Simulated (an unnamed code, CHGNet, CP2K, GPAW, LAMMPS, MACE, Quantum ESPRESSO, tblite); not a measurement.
# Liquid Na(Cl,I) at 1300 K (64 atoms): other programs against plane waves

One geometry of liquid Na(Cl,I) at 1300 K (64 atoms) is solved by several programs and methods. How far do their forces lie from a plane-wave PBE run?

Results are calculated, not measured.

**1. The structure**

The cell holds 64 atoms (32 Na, 17 Cl and 15 I), with edges of 13.81, 13.81 and 13.81 Å. Recipe: 64 atoms (32 Na, 17 Cl, 15 I) placed at random at 2.04 g/cm³, melted at 1800 K for 10 ps at fixed volume with the Lennard-Jones and Coulomb ion parameters for SPC/E (Joung and Cheatham, J. Phys. Chem. B 112, 9020 (2008)), full charges. Snapshot at the end of a hold of 20 ps at 1300 K and fixed volume. The density is 2.04 g/cm³.

**2. The reference input**

Quantum ESPRESSO 7.5: Kohn-Sham DFT, PBE, SSSP efficiency 1.3.0 pseudopotentials, plane waves. Its input, pw.in:

```
&control
  calculation = 'scf'
  pseudo_dir = './pseudo'
  outdir = './tmp'
  disk_io = 'none'
  tprnfor = .true.
  tstress = .true.
/
&system
  ibrav = 0
  nat = 64
  ntyp = 3
  ecutwfc = 45
  ecutrho = 360
  nosym = .true.
  occupations = 'smearing'
  smearing = 'fd'
  degauss = 0.003675
/
&electrons
  conv_thr = 3.2e-07
  electron_maxstep = 100
  mixing_beta = 0.4
  mixing_mode = 'plain'
  diagonalization = 'david'
/
ATOMIC_SPECIES
Na 22.990 Na.upf
Cl 35.450 Cl.upf
I 126.904 I.upf
CELL_PARAMETERS angstrom
13.81440 0.00000 0.00000
0.00000 13.81440 0.00000
0.00000 0.00000 13.81440
ATOMIC_POSITIONS crystal
Na 0.29931 0.19981 0.65917
Na 0.51559 0.73994 0.52292
Na 0.29170 0.32124 0.37706
Na 0.93833 0.69220 0.99302
[... 58 atom lines left out ...]
I 0.45479 0.94272 0.71168
I 0.17803 0.28374 0.91879
K_POINTS gamma
```

```console
$ OMP_NUM_THREADS=1 mpirun -np 4 pw.x -in pw.in > output.txt
```

It took 3.4 min on 4 MPI ranks of Arm Neoverse V1, shared host; peak memory 5.1 GiB; 13 min of CPU time.

It converged with an r.m.s. force component of 0.25 eV/Å and a pressure of -0.91 GPa.

Its highest filled and lowest empty levels lie 1.98 eV apart on its k-points.

**3. The other programs**

- CHGNet: machine-learned potential, published weights.
- GPAW 26.7.0: PAW with atomic orbitals (LCAO), plane waves or a real-space grid of spacing h.
- MACE: machine-learned potential, published weights.
- Quantum ESPRESSO 7.5: plane waves; labels (QE) give functional, pseudopotential set and cutoffs of waves/density.
- tblite 0.8.0: extended tight binding, driven from Python.

All use the same cell and atoms, and the electronic-structure runs the same k-mesh.

**4. Side by side**

Differences are against the reference: forces as r.m.s. over components, share as that over the reference's r.m.s. force, slope as the fitted ratio of a run's forces to the reference's.

```tsv
run	Δ force, r.m.s. (meV/Å)	share (%)	slope	Δ pressure (GPa)	Δ gap (eV)	cores	CPU time	memory (GiB)
reference	-	-	-	-	-	4	13 min	5.1
CHGNet 0.3.0 potential	75.1	30.5	0.857	-0.183	-	1	-	-
CHGNet r2SCAN potential	91.4	37.2	0.743	-0.525	-	1	-	-
GPAW PBE, LCAO dzp, h 0.2 Å	26.7	10.8	1.078	-	-0.0976	1	-	-
GPAW PBE, LCAO sz(dzp), h 0.2 Å (coarse)	65.0	26.4	1.194	-	-0.321	1	-	-
GPAW PBE, grid h 0.18 Å	12.2	4.97	0.988	-	0.0074	1	-	-
GPAW RPBE, LCAO dzp, h 0.2 Å	48.0	19.5	1.128	-	-0.0086	1	-	-
MACE MP-0b3 medium potential	64.0	26.0	0.924	-0.340	-	1	-	-
QE PBE, gbrv-1.5, 40/200 Ry	1.29	0.526	1.002	0.0317	-0.0043	4	11 min	2.6
QE PBE, sssp-1.3.0-efficiency, 45/360 Ry, paro	0.466	0.189	1.000	-0.002	3.0e-4	4	28 min	5.1
tblite GFN1-xTB	120	48.8	0.815	-0.986	-	1	-	-
```

Rows marked coarse were listed beforehand as settings not expected to be converged; some can still land near the reference.

Runs without a result: CP2K GFN1-xTB, diagonalisation (not converged).

CPU time is summed over cores on shared hosts, so it is rough.

**5. Findings**

Forces lie from 0.19 % (QE PBE, sssp-1.3.0-efficiency, 45/360 Ry, paro) to 49 % (tblite GFN1-xTB) of the reference's r.m.s. force of 0.25 eV/Å away from it. Other PBE runs on plane waves or a grid: GPAW PBE, grid h 0.18 Å 5.0 %, QE PBE, gbrv-1.5, 40/200 Ry 0.53 % and QE PBE, sssp-1.3.0-efficiency, 45/360 Ry, paro 0.19 % of the r.m.s. force; the reference has errors of its own, so differences under a few per cent don't tell which side is nearer the exact PBE result. With the reference's own potentials and cutoffs, another solver or threshold moves forces by 0.19 % (QE PBE, sssp-1.3.0-efficiency, 45/360 Ry, paro). The PBE run in local orbitals, coarse settings apart, differs by 11 % (GPAW PBE, LCAO dzp, h 0.2 Å); basis, grid and potentials can all enter.

Tight binding differs by 49 % (tblite GFN1-xTB); it is another model, with fitted parameters of its own, and the xTB methods hold dispersion. Machine-learned potentials differ by 26 % (MACE MP-0b3 medium potential) to 37 % (CHGNet r2SCAN potential); they were trained on other programs' data, some at another functional. Rows with another functional or a dispersion term differ by 20 % (GPAW RPBE, LCAO dzp, h 0.2 Å), which mixes the change of model with differences of basis and potentials. Runs with settings chosen to be coarse differ by 26 % (GPAW PBE, LCAO sz(dzp), h 0.2 Å), their programs' other errors included. GPAW PBE, LCAO sz(dzp), h 0.2 Å stiffens the forces by a factor of 1.19 while following their directions (correlation 0.989); the slopes of the 4 GPAW runs lie between 0.99 and 1.19. Pressures at PBE, coarse settings apart, lie -0.00 to +0.03 GPa from the reference's. Gaps at PBE, coarse settings apart, lie -0.10 to +0.01 eV from the reference's.

**Limits.** Periodic xTB results under one method name differ between programs and library versions. The potentials hold different valence shells: 512 electrons in the reference, 448 in GPAW; this bears on differences. The reference's pressure holds the uncorrected Pulay stress of its 45 Ry basis, so small pressure differences may be the reference's own error. The frame stands for 1300 K, but pressures are static and levels are smeared at 580 K. Machine-learned potentials mimic data converged in k, so the reference's own k-point error enters their differences. The network of bonds at the start is that of the classical potential that made the cell, and needn't be the one that DFT or experiment would give. The ion parameters were fitted for water, not for melts, so the starting structure of this cell may lie well off the real melt's. The electronic-structure runs sample only Γ, in a cell whose shortest periodic width is 14 Å. Spin–orbit coupling is left out, which matters for the levels of the heavy elements. Where levels are smeared, the DFT runs use Fermi–Dirac occupations at 580 K (0.05 eV), and energies are free energies. The reference's cutoffs and mesh weren't converged further here.

[Logs are printed without paths, hosts, clocks, repeated set-up lines and the standing remarks that a program may print on its own settings, such as how far it seeks lower states.]

[Hosts, paths, dates, database ids (printed as entryN), source tags and the programs' standing remarks are cut or masked in the printed files.]

[Cells were taken only where this reference lay near another plane-wave run.]
